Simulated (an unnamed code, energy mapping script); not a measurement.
# MnAu: energy mapping under PBE, part 2 of 3

How strongly do the moments of MnAu couple under PBE? The plan is to run several orders and fit a Heisenberg model.

PBE; plane waves, collinear spin, no spin–orbit coupling.

So far. Step 3 (Run 1 (parallel; cell A, 4 atoms)): The run ends ferromagnetic.

In doubt: warnings of the run leave room for a lower electronic state (steps 6, 7, 9), so energies may not be the lowest and differences between runs may mislead.

## 4. Compensated +− start in cell A (4 atoms)

This order reverses 2 of the 6 neighbours at 3.21 Å, 8 of the 12 neighbours at 4.54 Å and 8 of the 8 neighbours at 5.56 Å, counted for an average magnetic atom.

input.yaml reads:

```yaml
crystal:
  lattice:
    - [3.20775807, 0.0, 0.0]
    - [0.0, 3.20775807, 0.0]
    - [0.0, 0.0, 6.41551614]
  atoms:
    - { symbol: Mn, position: [0.5, 0.5, 0.25], spin: 3.5 }
    - { symbol: Mn, position: [0.5, 0.5, 0.75], spin: -3.5 }
    - { symbol: Au, position: [0.0, 0.0, 0.0] }
    - { symbol: Au, position: [0.0, 0.0, 0.5] }
magnetization:
  spin_polarized: true
kpoints:
  mp_grid: { grid: [12, 12, 6] }
hamiltonian:
  xc: pbe
scf:
  occupations: { method: fermi_dirac, width: 0.1 }
output:
  eigenvalues: true
  write_density: true
  write_potential: true
  elf: true
  volumetric_format: npy
```

Launch:

```console
dft run input.yaml --threads 4 --pin off --max-ram 8192MiB --backend cpu --events-out ev --progress --plain --runs-dir out
```

Numbers of over 12 decimals in the logs are rounded to 6 here.

The log of the run:

```text
[...]
Crystal: 4 atoms, lattice volume = 66.014 Å³
Basis set: ecut = 420 eV, 1261 PW (Γ)
Bands: 45, of which v1, the nominal top of the filled ones, is band 34 counted from 1 (33 counted from 0)
Symmetry: 16 space group operations
[...]
k-points: 112 of 864
[...]
Starting moments: Σ|m| = 7 μB on 2 of 4 sites
Starting magnetic order: antiferromagnet; a translation exchanges its spin sublattices: spin-degenerate at every k-point
[...]
the translation (0, 0, 0.5) carries every atom to within crystal.symmetry.tolerance of an atom of its element with the starting moment reversed, but both spin channels are solved: the dense FFT box has an odd point count along it
SCF iter   1: F=—  HF=-34104.778311 eV  |F-HF|=—  |Δ(HF+E_count)|=         —  Δρ=1.77e-1 (↑1.77e-1 ↓1.77e-1)  dr2=1.22e2  dr2_m=8.27e-2  M=-0.000 μB ∫|m|=6.367 μB  β_m=0.30  ethr=3.10e-3  ⟨swp⟩=5.2  Hψ=32612  notcnv=0  defer=134
[...]
SCF iter  13: F=-34096.561608 eV  HF=-34096.561608 eV  |F-HF|=2.18e-11  |Δ(HF+E_count)|=   9.90e-9  Δρ=5.30e-7 (↑5.06e-7 ↓5.30e-7)  dr2=5.10e-10  dr2_m=1.74e-11  M=-0.000 μB ∫|m|=8.438 μB  ethr=2.10e-11  ⟨swp⟩=8.0  Hψ=37269  notcnv=0
SCF 1 converged in 13 iterations: F = -34096.561608 eV  dr2 = 5.10e-10
[...]
SCF converged after 13 iterations
Magnetization: -0.0000 μB (34.0000 up, 34.0000 down)
Absolute magnetization: 8.4594 μB (∫|ρ↑−ρ↓|, with the PAW one-centre terms)
[...]
Per-site moments (μB) at R_I (Å): [(3.925006, 1.145925), (-3.925006, 1.145925), (-2.1907451333526688e-8, 1.145925), (-2.1907451587174367e-8, 1.145925)]
Free energy (F): -34096.561608 eV
[...]
Internal energy: -34096.495265 eV  (E = F + TS)
E sigma→0 (E₀):  -34096.528437 eV
Entropy (-TS):   -0.066343 eV (-16.586 meV/atom)
Fermi energy:    17.448393 eV
[...]
--- Band table (eV; the first three rows and the last of 224) ---
  k-point 0 ↑: bands = [... 30 lower, 15.2659, 15.2866, 15.5620, 15.6042, 17.9696, 18.7380, 18.7380, 19.0790, ... 7 higher]
  k-point 1 ↑: bands = [... 30 lower, 15.2631, 15.2631, 15.6144, 16.1811, 17.9627, 18.6806, 18.6806, 19.0765, ... 7 higher]
  k-point 2 ↑: bands = [... 30 lower, 15.2574, 15.2574, 15.6347, 17.2898, 17.9487, 18.5727, 18.5727, 19.0715, ... 7 higher]
  k-point 111 ↓: bands = [... 30 lower, 15.4984, 16.0660, 16.3687, 16.3687, 19.0432, 19.6666, 19.8298, 19.8298, ... 7 higher]
```

Wall time 16 s (4 threads of Arm Neoverse V1, shared host); peak memory 0.74 GiB; 61 s of CPU time.

Spin moment in the sphere by atom:

| atom | spin moment in the sphere (μB) |
| --- | --- |
| Mn1 | 3.93 |
| Mn2 | -3.93 |
| Au3 | 0.00 |
| Au4 | 0.00 |

The run ends antiferromagnetic, 105.41 meV a magnetic atom below the parallel order of its cell (energies taken at zero occupation width, not the printed F).

Spin density in the ac plane at fractional y = 0.000, with atoms of Au within 0.2 Å of it.

Ten even steps from '_' (-2.41 × 1e-2 e/Å³) to '@' (2.42 × 1e-2 e/Å³), each cell a mean:
```
@@++__--####****++++****####--__++
%%**==##@@@@##********##@@@@##==**
++++##@@@@%%##++++++++##%%@@@@##++
****##%%##**++==----==++**##%%##**
########**++--::....::--++**######
######****==::..____..::==****####
########**++--..____..--++**######
****######**==--::::--==**######**
++++##@@@@%%**++====++**%%@@@@##++
##**++%%@@@@##**++++**##@@@@%%++**
@@++..==##%%##**++++**##%%##==..++
++======++++++++++++++++++++======
__==%%**--::----====----::--**%%==
..--++::____::--------::____::++--
====::____..::========::..____::==
----::....::==++****++==::....::--
::::::::--==**##%%%%##**==--::::::
::::::----++##%%@@@@%%##++----::::
::::::::--==**%%@@@@%%**==--::::::
----::..::--==**####**==--::..::--
==--::____..--==++++==--..____::--
::--==..____::--====--::____..==--
__==%%++::..::--====--::..::++%%==
--==**++====================++**==
```
Columns run along a (3.2 Å), rows up along c (6.4 Å). Atoms in or near the plane, at fractional coordinates: Au at (0.00, 0.00), Au at (0.00, 0.50).

ELF in the ac plane at fractional y = 0.000, with atoms of Au within 0.2 Å of it. It is the smooth field of the valence electrons, not physical close to the nuclei.

Ten even steps from '_' (0.18) to '@' (0.78), each cell a mean:
```
%%%%##**==--..________..--==**##%%
##**++==--::....____....::--==++**
++++==--::................::--==++
::::::..........____..........::::
..............________............
________....____________....______
______........________........____
................____..............
====--::::................::::--==
****++==--::....____....::--==++**
%%##**++==::....____....::==++**##
@@@@##**++--..________..--++**##@@
@@%%##**==--..________..--==**##%%
##**++==--::....____....::--==++**
++====--::................::--====
::::::..........____..........::::
____..........________..........__
________....____________....______
______........________........____
::::............____............::
====--::::................::::--==
****++==--::....____....::--==++**
%%##**++==::....____....::==++**##
@@@@##**++--..________..--++**##@@
```
Columns run along a (3.2 Å), rows up along c (6.4 Å). Atoms in or near the plane, at fractional coordinates: Au at (0.00, 0.00), Au at (0.00, 0.50).

## 5. Order 3: parallel, cell B of 4 atoms

A new cell needs its own zero of energy.

This run holds the same structure in another cell (b 3.208 → 4.536 Å, c 6.416 → 4.536 Å).

input.yaml, the sections that differ from step 4:

```yaml
crystal:
  lattice:
    - [-3.20775807, 0.0, 0.0]
    - [0.0, 3.20775807, 3.20775807]
    - [0.0, 3.20775807, -3.20775807]
  atoms:
    - { symbol: Mn, position: [0.5, 0.5, 0.0], spin: 3.5 }
    - { symbol: Mn, position: [0.5, 0.0, 0.5], spin: 3.5 }
    - { symbol: Au, position: [0.0, 0.0, 0.0] }
    - { symbol: Au, position: [0.0, 0.5, 0.5] }
kpoints:
  mp_grid: { grid: [12, 9, 9] }
output:
  eigenvalues: true
# magnetization, hamiltonian, scf: as in step 4
```

The log of the run:

```text
[...]
Crystal: 4 atoms, lattice volume = 66.014 Å³
Basis set: ecut = 420 eV, 1275 PW (Γ)
Bands: 45, of which v1, the nominal top of the filled ones, is band 34 counted from 1 (33 counted from 0)
Symmetry: 32 space group operations
[...]
k-points: 105 of 972
[...]
Starting moments: Σ|m| = 7 μB on 2 of 4 sites
[...]
k-point 0 ↑: bands = [... 30 lower, 15.1508, 15.5102, 15.9408, 15.9419, 15.9419, 16.1723, 16.1723, 16.5305, ... 7 higher]
  k-point 1 ↑: bands = [... 30 lower, 15.1152, 15.3677, 15.8143, 15.8482, 15.9481, 16.0082, 16.0823, 16.1648, ... 7 higher]
  k-point 2 ↑: bands = [... 30 lower, 15.0586, 15.2386, 15.2432, 15.5002, 15.5952, 15.8382, 15.9666, 16.1435, ... 7 higher]
  k-point 104 ↓: bands = [... 30 lower, 16.8498, 17.1710, 18.6282, 18.6695, 19.3081, 19.3271, 19.4504, 19.4507, ... 7 higher]
[key lines of the parts left out:]
SCF converged after 12 iterations
Magnetization: 8.2110 μB (38.1055 up, 29.8945 down)
Free energy (F): -34096.359323 eV
Fermi energy:    17.467655 eV
```

Wall time 13 s (4 threads); peak memory 0.69 GiB; 46 s of CPU time.

The run ends ferromagnetic. For each magnetic atom its energy differs from the parallel run of the first cell by -1.42 meV, an error that one common reference would have brought in.

## 6. Order 4: compensated +−, cell B of 4 atoms

This order reverses 4 of the 6 neighbours at 3.21 Å, 8 of the 12 neighbours at 4.54 Å and 0 of the 8 neighbours at 5.56 Å, counted for an average magnetic atom.

input.yaml: that of step 5 with these lines changed.

```diff
@@ -7,3 +7,3 @@
     - { symbol: Mn, position: [0.5, 0.5, 0.0], spin: 3.5 }
-    - { symbol: Mn, position: [0.5, 0.0, 0.5], spin: 3.5 }
+    - { symbol: Mn, position: [0.5, 0.0, 0.5], spin: -3.5 }
     - { symbol: Au, position: [0.0, 0.0, 0.0] }
```

The log of the run:

```text
[...]
Crystal: 4 atoms, lattice volume = 66.014 Å³
Basis set: ecut = 420 eV, 1275 PW (Γ)
Bands: 45, of which v1, the nominal top of the filled ones, is band 34 counted from 1 (33 counted from 0)
Symmetry: 16 space group operations
[...]
k-points: 105 of 972
[...]
Starting moments: Σ|m| = 7 μB on 2 of 4 sites
[...]
k-point 0 ↑: bands = [... 30 lower, 16.0796, 16.0796, 16.6975, 16.6975, 17.5574, 18.4549, 18.8935, 19.2704, ... 7 higher]
  k-point 1 ↑: bands = [... 30 lower, 15.9698, 16.0685, 16.0791, 16.9612, 17.8252, 18.4261, 18.9540, 19.1625, ... 7 higher]
  k-point 2 ↑: bands = [... 30 lower, 15.3300, 15.6894, 16.0778, 17.4478, 17.9077, 18.3589, 18.9084, 19.1915, ... 7 higher]
  k-point 104 ↓: bands = [... 30 lower, 15.8661, 16.3253, 16.5859, 16.8907, 17.0143, 17.6596, 18.0056, 18.7512, ... 7 higher]
[key lines of the parts left out:]
SCF converged after 12 iterations
Magnetization: 0.0000 μB (34.0000 up, 34.0000 down)
Free energy (F): -34096.200729 eV
Fermi energy:    17.528598 eV
```

The job ended after 8 s (4 threads; peak memory 0.68 GiB; 30 s of CPU time).

The run ends antiferromagnetic, 87.09 meV a magnetic atom above the parallel order of its cell (energies taken at zero occupation width, not the printed F).

## 7. Order 5: parallel, cell C of 4 atoms

The parallel order again, as the reference for this cell.

This run holds the same structure in another cell (a 3.208 → 4.536 Å, α 90.0 → 60.0°, β 90.0 → 60.0°, γ 90.0 → 60.0°).

input.yaml, the sections that differ from step 6:

```yaml
crystal:
  lattice:
    - [-3.20775807, 0.0, -3.20775807]
    - [0.0, -3.20775807, -3.20775807]
    - [-3.20775807, -3.20775807, 0.0]
  atoms:
    - { symbol: Mn, position: [0.25, 0.25, 0.25], spin: 3.5 }
    - { symbol: Mn, position: [0.75, 0.75, 0.75], spin: 3.5 }
    - { symbol: Au, position: [0.5, 0.5, 0.5] }
    - { symbol: Au, position: [0.0, 0.0, 0.0] }
kpoints:
  mp_grid: { grid: [10, 10, 10] }
# magnetization, hamiltonian, scf, output: as in step 6
```

The log of the run:

```text
[...]
Crystal: 4 atoms, lattice volume = 66.014 Å³
Basis set: ecut = 420 eV, 1243 PW (Γ)
Bands: 45, of which v1, the nominal top of the filled ones, is band 34 counted from 1 (33 counted from 0)
Symmetry: 96 space group operations
[...]
k-points: 47 of 1000
[...]
Starting moments: Σ|m| = 7 μB on 2 of 4 sites
[...]
k-point 0 ↑: bands = [... 30 lower, 15.0455, 15.0455, 15.5315, 15.5315, 15.9382, 15.9382, 15.9382, 20.6573, ... 7 higher]
  k-point 1 ↑: bands = [... 30 lower, 15.0299, 15.0299, 15.5144, 15.5144, 15.7458, 15.9057, 15.9057, 20.2574, ... 7 higher]
  k-point 2 ↑: bands = [... 30 lower, 14.9986, 14.9986, 15.3002, 15.4646, 15.4646, 15.8148, 15.8148, 19.1025, ... 7 higher]
  k-point 46 ↓: bands = [... 30 lower, 17.9394, 18.0163, 18.1166, 18.3179, 18.5565, 18.9515, 19.0429, 19.1840, ... 7 higher]
[key lines of the parts left out:]
SCF converged after 12 iterations
Magnetization: 8.2402 μB (38.1201 up, 29.8799 down)
Free energy (F): -34096.358554 eV
Fermi energy:    17.466092 eV
```

Elapsed: 5.6 s, on 4 threads; peak memory 0.52 GiB.

The run ends ferromagnetic. For each magnetic atom its energy differs from the parallel run of the first cell by -0.81 meV, an error that one common reference would have brought in.

## 8. Order 6: compensated +−, cell C of 4 atoms

This order reverses 6 of the 6 neighbours at 3.21 Å, 0 of the 12 neighbours at 4.54 Å and 8 of the 8 neighbours at 5.56 Å, counted for an average magnetic atom.

input.yaml: that of step 7 with these lines changed.

```diff
@@ -7,3 +7,3 @@
     - { symbol: Mn, position: [0.25, 0.25, 0.25], spin: 3.5 }
-    - { symbol: Mn, position: [0.75, 0.75, 0.75], spin: 3.5 }
+    - { symbol: Mn, position: [0.75, 0.75, 0.75], spin: -3.5 }
     - { symbol: Au, position: [0.5, 0.5, 0.5] }
```

The log of the run:

```text
[...]
Crystal: 4 atoms, lattice volume = 66.014 Å³
Basis set: ecut = 420 eV, 1243 PW (Γ)
Bands: 45, of which v1, the nominal top of the filled ones, is band 34 counted from 1 (33 counted from 0)
Symmetry: 48 space group operations
[...]
k-points: 47 of 1000
[...]
Starting moments: Σ|m| = 7 μB on 2 of 4 sites
[...]
k-point 0 ↑: bands = [... 30 lower, 15.2021, 15.2021, 18.0160, 18.0160, 18.0160, 18.9280, 18.9280, 20.6198, ... 7 higher]
  k-point 1 ↑: bands = [... 30 lower, 15.1878, 15.1878, 17.6745, 18.0165, 18.0165, 18.8898, 18.8898, 20.6785, ... 7 higher]
  k-point 2 ↑: bands = [... 30 lower, 15.1706, 15.1706, 16.9216, 18.0069, 18.0069, 18.8034, 18.8034, 20.3619, ... 7 higher]
  k-point 46 ↓: bands = [... 30 lower, 15.5869, 15.5969, 15.7740, 15.8842, 15.9764, 18.3825, 18.6020, 18.7101, ... 7 higher]
[key lines of the parts left out:]
SCF converged after 12 iterations
Magnetization: 0.0000 μB (34.0000 up, 34.0000 down)
Free energy (F): -34096.558589 eV
Fermi energy:    17.399593 eV
```

The job ended after 4 s (4 threads; peak memory 0.52 GiB; 14 s of CPU time).

The run ends antiferromagnetic, 100.34 meV a magnetic atom below the parallel order of its cell (energies taken at zero occupation width, not the printed F).

## 9. Run 7 (parallel; cell D, 6 atoms)

A new cell needs its own zero of energy.

input.yaml reads:

```yaml
crystal:
  lattice:
    - [3.20775807, 0.0, 3.20775807]
    - [0.0, -3.20775807, -3.20775807]
    - [3.20775807, 3.20775807, -3.20775807]
  atoms:
    - { symbol: Mn, position: [0.333333333, 0.666666667, 0.166666667], spin: 3.5 }
    - { symbol: Mn, position: [0.666666667, 0.333333333, 0.833333333], spin: 3.5 }
    - { symbol: Mn, position: [0.0, 0.0, 0.5], spin: 3.5 }
    - { symbol: Au, position: [0.0, 0.0, 0.0] }
    - { symbol: Au, position: [0.333333333, 0.666666667, 0.666666667] }
    - { symbol: Au, position: [0.666666667, 0.333333333, 0.333333333] }
magnetization:
  spin_polarized: true
kpoints:
  mp_grid: { grid: [10, 10, 7] }
hamiltonian:
  xc: pbe
scf:
  occupations: { method: fermi_dirac, width: 0.1 }
output:
  eigenvalues: true
```

The log of the run:

```text
[...]
Crystal: 6 atoms, lattice volume = 99.021 Å³
Basis set: ecut = 420 eV, 1897 PW (Γ)
Bands: 68, of which v1, the nominal top of the filled ones, is band 51 counted from 1 (50 counted from 0)
Symmetry: 36 space group operations
[...]
k-points: 80 of 700
[...]
Starting moments: Σ|m| = 10.5 μB on 3 of 6 sites
[...]
k-point 0 ↑: bands = [... 47 lower, 15.0460, 15.3684, 15.3684, 15.3684, 15.3684, 15.9387, 15.9387, 15.9387, ... 13 higher]
  k-point 1 ↑: bands = [... 47 lower, 15.0555, 15.3409, 15.3409, 15.4389, 15.4389, 15.7632, 15.9091, 15.9091, ... 13 higher]
  k-point 2 ↑: bands = [... 47 lower, 15.0427, 15.3453, 15.4249, 15.4249, 15.4973, 15.4973, 15.6623, 15.8260, ... 13 higher]
  k-point 79 ↓: bands = [... 47 lower, 17.9848, 18.0337, 18.0481, 18.3342, 18.7870, 18.8484, 19.0766, 19.0938, ... 13 higher]
[key lines of the parts left out:]
SCF converged after 12 iterations
Magnetization: 12.3524 μB (57.1762 up, 44.8238 down)
Free energy (F): -51144.535442 eV
Fermi energy:    17.465350 eV
```

Wall time 24 s (4 threads); peak memory 0.99 GiB.

The run ends ferromagnetic. For each magnetic atom its energy differs from the parallel run of the first cell by 0.27 meV, an error that one common reference would have brought in.

## 10. Order 8: uncompensated ++−, cell D of 6 atoms

This order reverses 4 of the 6 neighbours at 3.21 Å, 4 of the 12 neighbours at 4.54 Å and 4 of the 8 neighbours at 5.56 Å, counted for an average magnetic atom.

input.yaml: that of step 9 with these lines changed.

```diff
@@ -8,3 +8,3 @@
     - { symbol: Mn, position: [0.666666667, 0.333333333, 0.833333333], spin: 3.5 }
-    - { symbol: Mn, position: [0.0, 0.0, 0.5], spin: 3.5 }
+    - { symbol: Mn, position: [0.0, 0.0, 0.5], spin: -3.5 }
     - { symbol: Au, position: [0.0, 0.0, 0.0] }
```

The log of the run:

```text
[...]
Crystal: 6 atoms, lattice volume = 99.021 Å³
Basis set: ecut = 420 eV, 1897 PW (Γ)
Bands: 68, of which v1, the nominal top of the filled ones, is band 51 counted from 1 (50 counted from 0)
Symmetry: 12 space group operations
[...]
k-points: 80 of 700
[...]
Starting moments: Σ|m| = 10.5 μB on 3 of 6 sites
[...]
k-point 0 ↑: bands = [... 47 lower, 15.3827, 15.5070, 15.5070, 16.4619, 17.5047, 18.0026, 18.0026, 18.7669, ... 13 higher]
  k-point 1 ↑: bands = [... 47 lower, 15.3534, 15.5533, 15.5533, 16.1192, 17.6351, 18.0047, 18.0047, 18.7403, ... 13 higher]
  k-point 2 ↑: bands = [... 47 lower, 15.3297, 15.5312, 15.6127, 15.6127, 17.7014, 18.0074, 18.0074, 18.6850, ... 13 higher]
  k-point 79 ↓: bands = [... 47 lower, 15.8057, 16.1451, 16.5298, 18.0825, 18.1062, 18.2140, 18.7199, 18.8450, ... 13 higher]
[key lines of the parts left out:]
SCF converged after 14 iterations
Magnetization: 3.8876 μB (52.9438 up, 49.0562 down)
Free energy (F): -51144.601598 eV
Fermi energy:    17.426568 eV
```

The job ended after 28 s (4 threads; peak memory 1 GiB; 1.8 min of CPU time).

The run ends ferrimagnetic, 20.37 meV a magnetic atom below the parallel order of its cell (energies taken at zero occupation width, not the printed F).

(Part 2 of 3 ends here.)

[Logs and program files are shortened in this print: banners, set-up blocks, solver, clock and traceback lines can be left out without a mark of their own.]

[Logs are printed without paths, hosts, clocks, repeated set-up lines and the standing remarks that a program may print on its own settings, such as how far it seeks lower states.]

[Hosts, paths, dates, database ids (printed as entryN), source tags and the programs' standing remarks are cut or masked in the printed files.]

[Where a cell is said to come from a database of computed structures, the database is the Materials Project.]
